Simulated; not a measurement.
**Collinear magnetic orders of EuGe2Ru2**

Does EuGe2Ru2 prefer parallel or opposed moments?

Calculated with an electronic-structure code; PBEsol with U = 6 eV on Eu f; plane-wave spin-polarised DFT, collinear, default PAW files, self-consistent single point.

Most raw output is cut from this account.

In doubt: couplings from runs with rigid moments are approximate, which bears on exchange couplings and what follows from them.

### Step 1. The structure

Symmetry: I4/mmm, No. 139, tetragonal system. Conventional cell: a = 4.289 Å, b = 4.289 Å, c = 10.115 Å, α = 90.00°, β = 90.00°, γ = 90.00°. Nearest to Eu lie 8 Ru at 3.32 Å and 10 Ge at 3.33 to 3.67 Å. Ge has 4 Ru at 2.43 Å and 1 Ge at 2.77 Å and 5 Eu at 3.33 to 3.67 Å nearest. Nearest to Ru lie 4 Ge at 2.43 Å and 4 Ru at 3.03 Å and 4 Eu at 3.32 Å. Farther neighbours are not listed.

Coordinates:

```cif
data_structure
_symmetry_space_group_name_H-M 'I4/mmm'
_symmetry_Int_Tables_number 139
_cell_length_a 4.2887
_cell_length_b 4.2887
_cell_length_c 10.1155
_cell_angle_alpha 90.000
_cell_angle_beta 90.000
_cell_angle_gamma 90.000
_cell_volume 186.06
loop_
_atom_site_label
_atom_site_type_symbol
_atom_site_symmetry_multiplicity
_atom_site_Wyckoff_symbol
_atom_site_fract_x
_atom_site_fract_y
_atom_site_fract_z
_atom_site_occupancy
Eu1 Eu 2 a 0.00000 0.00000 0.00000 1
Ge1 Ge 4 e 0.50000 0.50000 0.13716 1
Ru1 Ru 4 d 0.50000 0.00000 0.25000 1
```

### Step 2. Order 1, typed as ferro +

A self-consistent run from these starting moments shows which magnetic state they lead to.

All moments start parallel, the simplest order.

The input, input.yaml:

```yaml
crystal:
  lattice:
    - [-2.1443587905, 2.1443587905, 5.0577433076]
    - [2.1443587905, -2.1443587905, 5.0577433076]
    - [2.1443587905, 2.1443587905, -5.0577433076]
  atoms:
    - { symbol: Eu, position: [0.0, 0.0, 0.0], spin: 7.0 }
    - { symbol: Ge, position: [0.63716466, 0.63716466, 0.0] }
    - { symbol: Ge, position: [0.36283534, 0.36283534, 0.0] }
    - { symbol: Ru, position: [0.25, 0.75, 0.5] }
    - { symbol: Ru, position: [0.75, 0.25, 0.5] }
magnetization:
  spin_polarized: true
kpoints:
  mp_grid: { grid: [14, 14, 14] }
hamiltonian:
  xc: pbesol
  hubbard:
    sites: [{ species: Eu, l: f, u_eff: 6.0 }]
    projectors: ortho-atomic
scf:
  occupations: { method: fermi_dirac, width: 0.1 }
  lower_state_search: "off"
checkpoint:
  write: ground.run
  compress: false
  write_wavefunctions: false
  write_every: 100000
```

On the command line:

```console
$ dft run input.yaml --threads 4 --pin off --max-ram 8192MiB --backend cpu --events-out ev --progress --plain --runs-dir out
```

The job ended after 45 s (4 threads of Arm Neoverse V2, shared host; peak memory 1.9 GiB; 2.8 min of CPU time).

Site moment by atom:

| atom | site moment (μB) |
| --- | --- |
| Eu1 | 6.92 |
| Ge2 | 0.00 |
| Ge3 | 0.00 |
| Ru4 | -0.04 |
| Ru5 | -0.04 |

The run ends ferromagnetic, with moments up to 6.92 μB.

### Step 3. Run 2 (antiferro q=(0,0,1/2) +−)

Wavevectors q are in fractions of the reciprocal vectors of the first cell as typed.

Now an order with opposed moments, at the same cutoff and smearing.

The cell is doubled to 10 atoms to hold this order.

input.yaml, the sections that differ from step 2:

```yaml
crystal:
  lattice:
    - [-2.1443587905, 2.1443587905, 5.0577433076]
    - [2.1443587905, -2.1443587905, 5.0577433076]
    - [4.288717581, 4.288717581, -10.1154866152]
  atoms:
    - { symbol: Eu, position: [0.0, 0.0, 0.0], spin: 7.0 }
    - { symbol: Eu, position: [0.0, 0.0, 0.5], spin: -7.0 }
    - { symbol: Ge, position: [0.63716466, 0.63716466, 0.0] }
    - { symbol: Ge, position: [0.63716466, 0.63716466, 0.5] }
    - { symbol: Ge, position: [0.36283534, 0.36283534, 0.0] }
    - { symbol: Ge, position: [0.36283534, 0.36283534, 0.5] }
    - { symbol: Ru, position: [0.25, 0.75, 0.25] }
    - { symbol: Ru, position: [0.25, 0.75, 0.75] }
    - { symbol: Ru, position: [0.75, 0.25, 0.25] }
    - { symbol: Ru, position: [0.75, 0.25, 0.75] }
kpoints:
  mp_grid: { grid: [14, 14, 7] }
# magnetization, hamiltonian, scf, checkpoint: as in step 2
```

The job ended after 89 s (4 threads; peak memory 5.7 GiB).

Site moment by atom:

| atom | site moment (μB) |
| --- | --- |
| Eu1 | 6.91 |
| Eu2 | -6.91 |
| Ge3 | 0.00 |
| Ge4 | 0.00 |
| Ge5 | 0.00 |
| Ge6 | 0.00 |
| Ru7 | 0.00 |
| Ru8 | 0.00 |
| Ru9 | 0.00 |
| Ru10 | 0.00 |

The run ends antiferromagnetic, with moments up to 6.91 μB, 1.29 meV an atom above the first run in free energy.

### Step 4. Order 3, typed as antiferro q=(1/2,1/2,1/2) +−

The density is converged from the given moments; the state reached depends on that start.

This order needs a doubled cell of 10 atoms.

This run holds the same structure in another cell (a 5.897 → 11.794 Å, b 5.897 → 10.115 Å, c 11.794 → 4.289 Å, α 137.4 → 90.0°, β 137.4 → 68.7°, γ 61.9 → 30.9°).

input.yaml, the sections that differ from step 3:

```yaml
crystal:
  lattice:
    - [-4.288717581, 4.288717581, 10.1154866152]
    - [0.0, 0.0, 10.1154866152]
    - [0.0, 4.288717581, 0.0]
  atoms:
    - { symbol: Eu, position: [0.0, 0.0, 0.0], spin: 7.0 }
    - { symbol: Eu, position: [0.5, 0.0, 0.0], spin: -7.0 }
    - { symbol: Ge, position: [0.0, 0.63716466, 0.0] }
    - { symbol: Ge, position: [0.5, 0.63716466, 0.0] }
    - { symbol: Ge, position: [0.0, 0.36283534, 0.0] }
    - { symbol: Ge, position: [0.5, 0.36283534, 0.0] }
    - { symbol: Ru, position: [0.5, 0.75, 0.5] }
    - { symbol: Ru, position: [0.0, 0.75, 0.5] }
    - { symbol: Ru, position: [0.0, 0.25, 0.5] }
    - { symbol: Ru, position: [0.5, 0.25, 0.5] }
kpoints:
  mp_grid: { grid: [7, 14, 14] }
# magnetization, hamiltonian, scf, checkpoint: as in step 3
```

Run time: 76 s. Hardware: 4 threads; peak memory 3.8 GiB.

Site moment by atom:

| atom | site moment (μB) |
| --- | --- |
| Eu1 | 6.90 |
| Eu2 | -6.90 |
| Ge3 | 0.01 |
| Ge4 | -0.01 |
| Ge5 | 0.01 |
| Ge6 | -0.01 |
| Ru7 | 0.00 |
| Ru8 | 0.00 |
| Ru9 | 0.00 |
| Ru10 | 0.00 |

The run ends antiferromagnetic, with moments up to 6.90 μB, 1.88 meV an atom above the first run in free energy.

### Step 5. Order 4, typed as antiferro q=(0,1/2,0) +−

The cell is doubled to 10 atoms to hold this order.

This run holds the same structure in another cell (a 11.794 → 5.897 Å, b 10.115 → 11.794 Å, c 4.289 → 5.897 Å, α 90.0 → 137.4°, β 68.7 → 137.4°, γ 30.9 → 61.9°).

input.yaml, the sections that differ from step 4:

```yaml
crystal:
  lattice:
    - [-2.1443587905, 2.1443587905, 5.0577433076]
    - [4.288717581, -4.288717581, 10.1154866152]
    - [2.1443587905, 2.1443587905, -5.0577433076]
  atoms:
    - { symbol: Eu, position: [0.0, 0.0, 0.0], spin: 7.0 }
    - { symbol: Eu, position: [0.0, 0.5, 0.0], spin: -7.0 }
    - { symbol: Ge, position: [0.63716466, 0.31858233, 0.0] }
    - { symbol: Ge, position: [0.63716466, 0.81858233, 0.0] }
    - { symbol: Ge, position: [0.36283534, 0.18141767, 0.0] }
    - { symbol: Ge, position: [0.36283534, 0.68141767, 0.0] }
    - { symbol: Ru, position: [0.25, 0.375, 0.5] }
    - { symbol: Ru, position: [0.25, 0.875, 0.5] }
    - { symbol: Ru, position: [0.75, 0.125, 0.5] }
    - { symbol: Ru, position: [0.75, 0.625, 0.5] }
kpoints:
  mp_grid: { grid: [14, 7, 14] }
# magnetization, hamiltonian, scf, checkpoint: as in step 4
```

It took 3.6 min on 4 threads; peak memory 7.4 GiB.

The run ends antiferromagnetic, with moments up to 6.90 μB, 1.34 meV an atom above the first run in free energy.

### Step 6. Ranking

Lowest of the starts tried; no proof of the ground state. Ranking, by row:

| typed order | final state | order kept | energy over the lowest (meV an atom) | energy (meV a magnetic atom) | largest moment (μB) | net moment (μB a cell) | atoms |
| --- | --- | --- | --- | --- | --- | --- | --- |
| ferro + | ferromagnetic | yes | 0 | 0 | 6.917 | 7.046 | 5 |
| antiferro q=(0,0,1/2) +- | antiferromagnetic | yes | 1.289 | 6.446 | 6.906 | 0 | 10 |
| antiferro q=(0,1/2,0) +- | antiferromagnetic | yes | 1.344 | 6.719 | 6.904 | 0 | 10 |
| antiferro q=(1/2,1/2,1/2) +- | antiferromagnetic | yes | 1.884 | 9.42 | 6.903 | 0 | 10 |

### Step 7. Against a Heisenberg model

Couplings from a run on the lowest state (rigid moments), the nearest shells, then any above a tenth of the largest J:

| pair | distance (Å) | mean J (meV) | range within the shell (meV) |
| --- | --- | --- | --- |
| Eu–Eu | 4.29 | 0.123 | 0 |
| Eu–Eu | 5.90 | 0.309 | 0 |
| Eu–Eu | 6.07 | 0.0695 | 0 |
| Eu–Eu | 8.46 | 0.0584 | 0 |
| Eu–Eu | 8.58 | 0.0354 | 0 |
| Eu–Eu | 9.59 | 0.00191 | 0 |
| Eu–Eu | 10.12 | -0.0158 | 0 |
| Eu–Eu | 10.41 | 0.0199 | 0 |

With E = −Σ J e·e over ordered pairs, summed pair by pair out to 10.99 Å, the orders cost (meV a magnetic atom):

| typed order | self-consistent | from the couplings |
| --- | --- | --- |
| ferro + | 0.0 | 0.0 |
| antiferro q=(0,0,1/2) +- | 6.4 | 4.8 |
| antiferro q=(0,1/2,0) +- | 6.7 | 4.7 |
| antiferro q=(1/2,1/2,1/2) +- | 9.4 | 7.1 |

### Step 8. What came out

* lowest state found: ferromagnetic (typed ferro +)
* largest site moment in that state: 6.92 μB
* net moment a cell in that state: 7.05 μB
* next state: antiferromagnetic, 6.45 meV a magnetic atom higher

**Reading.** Of the runs that finished, the ferromagnetic state from the start «ferro +» lies lowest, with moments up to 6.92 μB, 6.4 meV a magnetic atom below the next, an antiferromagnetic state. The moments on Eu change by no more than 1 % between the orders, so they keep their size. The couplings rank the orders otherwise than the self-consistent runs; why was not tested.

Caveats: Only free energies at a smearing of 0.1 eV are compared; with states at the Fermi level the differences shift at zero width. Only 4 distinct collinear end states were compared; further patterns, canted and longer-period orders are not in the ranking. The cell is a computed entry of a database, at its computed volume; whether it is the phase that this substance takes at low temperature was not checked, so the results belong to this structure alone. The program's own search for lower states was off in the run that this rests on. The 4f shell is half filled, so it carries no orbital moment to first order.

[Logs and program files are shortened in this print: banners, set-up blocks, solver, clock and traceback lines can be left out without a mark of their own.]

[Logs are printed without paths, hosts, clocks, repeated set-up lines and the standing remarks that a program may print on its own settings, such as how far it seeks lower states.]

[Hosts, paths, dates, database ids (printed as entryN), source tags and the programs' standing remarks are cut or masked in the printed files.]

[Where a cell is said to come from a database of computed structures, the database is the Materials Project.]
